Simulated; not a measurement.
# Charge state −1 of Sb_Zn-S_F in KZnF3 (Pm-3m)

How does the lattice of KZnF3 (Pm-3m) respond to Sb_Zn-S_F at charge −1, and which states lie at the filling edge? The model is a cell of 40 host atoms with 1 Zn and 1 F taken out and 1 Sb and 1 S put in.

Program: an electronic-structure code. Level of theory: plane-wave PAW DFT, PBEsol; relaxation and single points of a defect supercell at fixed charge in a uniform background. Results are calculated unless marked as measured.

Most raw output is cut from this account.

**1. The starting structure**

The cell holds 40 atoms: 8 K, 7 Zn, 1 S, 23 F and 1 Sb. Its edges and angles: a = 8.104 Å, b = 8.104 Å, c = 8.104 Å, α = 90.0°, β = 90.0°, γ = 90.0°. It derives from KZnF3 (space group Pm-3m). Nearest the centre at fractional (0.875, 0.250, 0.250): S3 at 1.01 Å, Sb22 at 1.01 Å, F24 at 2.27 Å, F30 at 2.27 Å, F25 at 2.27 Å, F34 at 2.27 Å, Zn2 at 3.04 Å, K1 at 3.04 Å. The cell carries charge −1.

Known beforehand: the electronic dielectric constant, 2.43, and the static one, 9.94, computed on the host (DFPT, PBEsol).

The cell's shortest repeat is 8.1 Å.

Spin is on, and the cell's moment is fixed at 1 μB.

**2. Relaxation, PBEsol**

Random displacements of about 0.05 Å break the site symmetry at the start, so that the relaxation can reach a distorted minimum if there is one. Forces are taken at one point at (¼, ¼, ¼). The cell holds 1 electron more than the neutral one, with a uniform background that keeps it neutral on the whole. The electron count is odd, so at least one spin is unpaired; this run locks the moment at 1 μB.

qm1_M1.relax/input.yaml reads:

```yaml
crystal:
  lattice:
    - [8.10382899, 0.0, 0.0]
    - [0.0, 8.10382899, 0.0]
    - [0.0, 0.0, 8.10382899]
  atoms:
    - { symbol: K, position: [0.0, 0.0, 0.0] }
    - { symbol: Zn, position: [0.25, 0.25, 0.25] }
    - { symbol: S, position: [0.0, 0.25, 0.25] }
    - { symbol: F, position: [0.25, 0.0, 0.25] }
    - { symbol: F, position: [0.25, 0.25, 0.0] }
    - { symbol: K, position: [0.0, 0.0, 0.5] }
    - { symbol: Zn, position: [0.25, 0.25, 0.75] }
    - { symbol: F, position: [0.0, 0.25, 0.75] }
    - { symbol: F, position: [0.25, 0.0, 0.75] }
    - { symbol: F, position: [0.25, 0.25, 0.5] }
    - { symbol: K, position: [0.0, 0.5, 0.0] }
    - { symbol: Zn, position: [0.25, 0.75, 0.25] }
    - { symbol: F, position: [0.0, 0.75, 0.25] }
    - { symbol: F, position: [0.25, 0.5, 0.25] }
    - { symbol: F, position: [0.25, 0.75, 0.0] }
    - { symbol: K, position: [0.0, 0.5, 0.5] }
    - { symbol: Zn, position: [0.25, 0.75, 0.75] }
    - { symbol: F, position: [0.0, 0.75, 0.75] }
    - { symbol: F, position: [0.25, 0.5, 0.75] }
    - { symbol: F, position: [0.25, 0.75, 0.5] }
    - { symbol: K, position: [0.5, 0.0, 0.0] }
    - { symbol: Sb, position: [0.75, 0.25, 0.25] }
    - { symbol: F, position: [0.5, 0.25, 0.25] }
    - { symbol: F, position: [0.75, 0.0, 0.25] }
    - { symbol: F, position: [0.75, 0.25, 0.0] }
    - { symbol: K, position: [0.5, 0.0, 0.5] }
    - { symbol: Zn, position: [0.75, 0.25, 0.75] }
    - { symbol: F, position: [0.5, 0.25, 0.75] }
    - { symbol: F, position: [0.75, 0.0, 0.75] }
    - { symbol: F, position: [0.75, 0.25, 0.5] }
    - { symbol: K, position: [0.5, 0.5, 0.0] }
    - { symbol: Zn, position: [0.75, 0.75, 0.25] }
    - { symbol: F, position: [0.5, 0.75, 0.25] }
    - { symbol: F, position: [0.75, 0.5, 0.25] }
    - { symbol: F, position: [0.75, 0.75, 0.0] }
    - { symbol: K, position: [0.5, 0.5, 0.5] }
    - { symbol: Zn, position: [0.75, 0.75, 0.75] }
    - { symbol: F, position: [0.5, 0.75, 0.75] }
    - { symbol: F, position: [0.75, 0.5, 0.75] }
    - { symbol: F, position: [0.75, 0.75, 0.5] }
  host:
    repeats: [2, 2, 2]
    atoms:
      - { symbol: K, position: [0.0, 0.0, 0.0] }
      - { symbol: Zn, position: [0.5, 0.5, 0.5] }
      - { symbol: F, position: [0.0, 0.5, 0.5] }
      - { symbol: F, position: [0.5, 0.0, 0.5] }
      - { symbol: F, position: [0.5, 0.5, 0.0] }
total_charge: -1
basis:
  ecutwfc: 420
  xc_grid: 2
hamiltonian:
  xc: pbesol
kpoints:
  mp_grid: { grid: [1, 1, 1], shift: [0.25, 0.25, 0.25] }
magnetization:
  spin_polarized: true
  initial_magnetization: 1
  spin_locking: { lock_magnetization: hard }
scf:
  occupations: { method: fixed }
  max_iter: 80
output:
  forces: true
  charged_corrections:
    epsilon: 2.43
    static_epsilon: 9.94
    defect_position: [0.875, 0.25, 0.25]
relax:
  f_tol: 0.02
  max_steps: 80
  random_displacement: { amplitude: 0.05, seed: 2011 }
checkpoint:
  write: "../qm1_M1.relax.run"
  compress: false
  write_wavefunctions: true
  write_every: 100000
```

The run is started by

```bash
> dft run input.yaml --threads 2 --pin off --max-ram 3768MiB --backend cpu --events-out ev --progress --plain --runs-dir out
```

The job ended after 4.9 min (2 threads of Arm Neoverse V1, shared host; peak memory 1.5 GiB; 9.6 min of CPU time).

Step by step:

```csv
step,energy less that of the first step (eV),largest force component (eV/Å)
1,0.0000,5.8820
2,-2.0180,2.6098
3,-2.6271,0.7414
4,-3.0333,0.7988
5,-3.3910,1.2252
6,-3.7762,0.5284
7,-4.0984,0.3439
8,-4.2728,0.3034
9,-4.3808,0.1636
10,-4.3939,0.2236
11,-4.4003,0.2362
12,-4.4131,0.1022
13,-4.4184,0.0164
14,-4.4184,0.0164
```

The atoms that moved most (Å, from the sites as typed, ahead of the random displacement, the mean shift of all atoms taken out):

```csv
atom,dx,dy,dz,length
F25,-0.174,0.877,-0.306,0.945
F23,-0.292,-0.342,0.624,0.769
Sb22,-0.168,-0.330,-0.496,0.619
F24,0.478,-0.252,0.263,0.602
F34,-0.544,0.117,0.027,0.557
S3,-0.023,0.457,-0.267,0.530
F5,0.496,-0.080,0.007,0.502
K11,-0.044,0.281,-0.334,0.439
```

Final coordinates:

```xyz
40
Lattice="8.1038 0.0000 0.0000 0.0000 8.1038 0.0000 0.0000 0.0000 8.1038" Properties=species:S:1:pos:R:3 pbc="T T T"
K     0.1061   -0.1564   -0.0461
Zn    2.0240    1.9110    2.0565
S    -0.0197    2.4856    1.7571
F     1.7719   -0.1471    2.0183
F     2.5244    1.9488    0.0057
K     0.0862    0.0804    4.1697
Zn    2.0581    2.0260    6.1755
F     0.0386    1.9571    6.3890
F     2.0738   -0.0346    6.0890
F     1.7718    2.0859    4.2451
K    -0.0412    4.3358   -0.3358
Zn    2.0460    6.0154    2.0455
F     0.0282    5.7487    1.9740
F     2.4152    4.1011    2.0821
F     1.9898    6.0725   -0.0452
K     0.0556    4.1392    4.1148
Zn    2.0389    6.0700    6.0356
F     0.0258    6.2072    5.9889
F     1.9996    4.0763    6.1357
F     2.0752    6.0542    4.0706
K     3.9236   -0.2012   -0.1623
Sb    5.9124    1.6987    1.5288
F     3.7632    1.6875    2.6482
F     6.5591   -0.2493    2.2878
F     5.9066    2.9064   -0.3071
K     4.1308   -0.1261    4.2216
Zn    6.1076    2.0577    6.0525
F     4.0643    2.0026    5.9354
F     6.0412   -0.0028    6.2675
F     6.2160    1.7961    4.1742
K     3.8898    4.2479   -0.0014
Zn    6.0775    5.9833    2.0344
F     4.0529    6.4571    1.9581
F     5.5372    4.1716    2.0521
F     6.0954    6.0665   -0.0452
K     4.0667    3.9074    4.0974
Zn    6.0802    6.0990    6.0446
F     4.0481    6.0132    6.0947
F     6.2039    4.1456    5.7224
F     6.0326    6.1461    4.0764
```

The largest force component ends at 0.0164 eV/Å, within the tolerance of 0.02 eV/Å. The energy fell by 4.42 eV, counted from the randomly displaced start.

The atoms nearest to the centre after the run:

```csv
atom,distance (Å)
S3,1.127
Sb22,1.320
F30,2.331
F24,2.351
F34,2.649
F25,2.761
Zn2,3.039
K6,3.097
```

**3. Levels and charges at this geometry**

This run also reports how far each state near the gap is spread, and the spin density at the nuclei.

qm1_M1.point/input.yaml reads:

```yaml
crystal:
  checkpoint: "../qm1_M1.relax.run"
  host: checkpoint
total_charge: -1
basis:
  ecutwfc: 420
  xc_grid: 2
hamiltonian:
  xc: pbesol
kpoints:
  mp_grid: { grid: [1, 1, 1], shift: [0.25, 0.25, 0.25] }
magnetization:
  spin_polarized: true
  initial_magnetization: 1
  spin_locking: { lock_magnetization: hard }
scf:
  occupations: { method: fixed }
  max_iter: 80
output:
  forces: true
  eigenvalues: true
  charged_corrections:
    epsilon: 2.43
    static_epsilon: 9.94
    defect_position: [0.875, 0.25, 0.25]
  eigenstates: { localisation: true }
  populations: true
  efg: {}
  band_densities: [{ bands: [v1, v1] }, { bands: [c1, c1] }]
  write_density: true
  write_potential: true
  volumetric_format: npy
checkpoint:
  read: "../qm1_M1.relax.run"
  write: "../qm1_M1.point.run"
  compress: false
  write_wavefunctions: false
  write_every: 100000
```

It took 31 s on 2 threads; peak memory 1.4 GiB.

From eigenstates.tsv, first k-point; energies on the run's zero. The participation number counts the atoms that a state is spread over, of 40; bands count from 0.

```csv
spin,band,energy (eV),occupation,participation,largest share on,share
down,163,4.217,1.00,12.9,Zn27,0.13
down,164,4.300,1.00,16.6,Zn12,0.13
down,165,4.332,1.00,17.1,Zn27,0.12
down,166,5.297,1.00,7.0,S3,0.30
down,167,5.592,1.00,2.8,S3,0.59
down,168,5.652,1.00,2.6,S3,0.61
down,169,8.956,0.00,6.2,Sb22,0.37
down,170,9.814,0.00,23.7,Sb22,0.13
down,171,10.243,0.00,9.1,Sb22,0.27
down,172,10.595,0.00,11.5,Sb22,0.22
down,173,11.214,0.00,21.6,Zn7,0.14
up,164,4.278,1.00,17.9,Zn32,0.13
up,165,4.308,1.00,15.6,Zn7,0.13
up,166,5.172,1.00,7.9,S3,0.25
up,167,5.493,1.00,2.8,S3,0.58
up,168,5.574,1.00,2.4,S3,0.64
up,169,8.239,1.00,4.7,Sb22,0.43
up,170,9.687,0.00,28.1,Sb22,0.08
up,171,10.086,0.00,8.0,Sb22,0.30
up,172,10.461,0.00,11.4,Sb22,0.22
up,173,11.177,0.00,21.8,Zn7,0.14
up,174,11.279,0.00,24.4,Zn17,0.09
```

Under PBEsol at one point at (¼, ¼, ¼), the highest filled state is spin up, spread over 5 of 40 atoms, and the lowest empty one, 0.72 eV above it, is spin down, spread over 6 of 40 atoms.

Löwdin populations of the atoms near the centre, and their excess over far atoms of the same element, which can also hold differences between inequivalent host sites (the log counts sites from 0):

```csv
atom,distance from the centre (Å),electrons,excess
S3,1.13,6.757,-
Sb22,1.32,14.117,-
F30,2.33,7.696,-0.028
F24,2.35,7.623,-0.101
F34,2.65,7.684,-0.041
F25,2.76,7.623,-0.101
Zn2,3.04,10.538,0.073
K6,3.10,8.211,-0.003
```

The largest moments in the atoms' spheres: Sb22 0.14, S3 0.03, F34 0.02, F24 0.02, F23 0.02, F25 0.02 μB.

Contact couplings A = (2/3) μ0 ge μB gN μN ρs / (2S h), for each element's most abundant magnetic isotope:

```csv
atom,isotope,distance from the centre (Å),contact spin density (e/Å³),A (MHz)
F34,19F,2.65,0.744,464.1
Sb22,121Sb,1.32,2.21,352.2
F30,19F,2.33,0.506,315.4
F23,19F,3.40,0.421,262.2
F29,19F,4.49,0.237,147.6
F5,19F,4.07,0.164,102.5
F24,19F,2.35,0.142,88.8
Zn2,67Zn,3.04,1.86,77.3
F33,19F,4.77,0.104,64.9
F25,19F,2.76,0.100,62.4
```

Spin density in the ac plane at fractional y = 0.250, through the centre, with atoms of Zn and F and Sb within 0.45 Å of it.

Ten even steps from '_' (-0.01 e/Å³) to '@' (0.13 e/Å³), each cell a mean:
```
______________________________________________
______________________________________________
______________________________________________
______________________________________________
..__________________________________________..
______________________________________________
______________________________________________
______________________________________________
______________________________________________
______________________________________________
________________________________....__________
________________________________..==::________
__________________________________..__________
____________________________........__________
..____________________::..__::--====::..______
..__________________..==....--##@@@@++::____..
..____________________..__..++@@@@%%**::____..
____....__________________..==++==----..______
__..::....________________..::::::::..________
__........____________________________________
__......__________________________........____
____________....________________..........____
____________....________________........______
```
Columns run along a (8.1 Å), rows up along c (8.1 Å). Atoms in or near the plane, at fractional coordinates: Zn at (0.25, 0.25), F at (0.31, 0.00), Zn at (0.25, 0.76), F at (0.00, 0.79), F at (0.22, 0.52), Sb at (0.73, 0.19), F at (0.46, 0.33), Zn at (0.75, 0.75), F at (0.50, 0.73), F at (0.77, 0.52).

Electrostatic potential energy in the ac plane at fractional y = 0.250, through the centre, with atoms of Zn and F and Sb within 0.45 Å of it. With pseudopotentials it is smooth inside the atoms' cores, unlike the true potential.

Ten even steps from '0' (-36 eV) to '9' (12 eV), each cell a mean:
```
99999710289999999999999
99999965799999999999999
79998778999999998889998
14885324799999975447983
01772002686238852014860
03862001582004841003772
68984113783005852014897
99997557897458975347999
99998789999999998789999
99982149999999997338999
99960028999999994005999
99971039999999995116999
99997589999999998569999
99999999997799999999999
99997557861269999999999
78874224751169876678987
25762002674589754347863
12662002699998633335741
13775224899998533334751
57898778999998633335875
89999987899999754457898
99999831499999887788999
99999600179999999899999
```
Columns run along a (8.1 Å; values clipped at the 3rd and 97th percentile), rows up along c (8.1 Å). Atoms in or near the plane, at fractional coordinates: Zn at (0.25, 0.25), F at (0.31, 0.00), Zn at (0.25, 0.76), F at (0.00, 0.79), F at (0.22, 0.52), Sb at (0.73, 0.19), F at (0.46, 0.33), Zn at (0.75, 0.75), F at (0.50, 0.73), F at (0.77, 0.52).

Valence density in the ac plane at fractional y = 0.250, through the centre, with atoms of Zn and F and Sb within 0.45 Å of it. It is the smooth field of the valence electrons, not physical close to the nuclei.

Ten steps, logarithmic in the rise over the least value, from '_' (0 e/Å³) to '@' (32 e/Å³), each cell a mean:
```
__________--++**++::__________........________
__________..--==--..____________......________
--::..____..::....______________......____..::
**==::..::====::..__..::::..__..::--::....::++
##**--..==%%%%++::..--++++::..::++##**::..--**
**++::..==@@@@**::::++####==..--##@@%%--..--++
--::....--****--..::++##**==..::++%%**--....--
..______..::::..__..--====::....::----..______
______..::::::..____......______..::::..______
______::++**==::______________..--====::..____
____..--**##**::______________..==****==..____
____..--****++::______________..==****--..____
______..--==::..____....______..::==--::______
________......____::----..______......________
....____..::::....--++++--..________________..
::::....--++++--::==****--..__..............::
--::::::==%%%%++::--====::....::----::....::--
----::::==%%%%++............::==****==::::::--
----::..::====::..________..::==####++::::::--
::::............____________..--++++--::..::::
....______..::::::__________..::----::........
__________::++++==::__________........________
__________--**##**--__________........________
```
Columns run along a (8.1 Å), rows up along c (8.1 Å). Atoms in or near the plane, at fractional coordinates: Zn at (0.25, 0.25), F at (0.31, 0.00), Zn at (0.25, 0.76), F at (0.00, 0.79), F at (0.22, 0.52), Sb at (0.73, 0.19), F at (0.46, 0.33), Zn at (0.75, 0.75), F at (0.50, 0.73), F at (0.77, 0.52).

[end of part 1 of 2]

[Logs are printed without paths, hosts, clocks, repeated set-up lines and the standing remarks that a program may print on its own settings, such as how far it seeks lower states.]

[Hosts, paths, dates, database ids (printed as entryN), source tags and the programs' standing remarks are cut or masked in the printed files.]

[A defect's name tells the site on which it was built; relaxed atoms can leave that site.]

[For some hosts the program warned that the k-mesh of the response run may be too coarse for force constants and the static dielectric constant; such warnings are not shown here.]
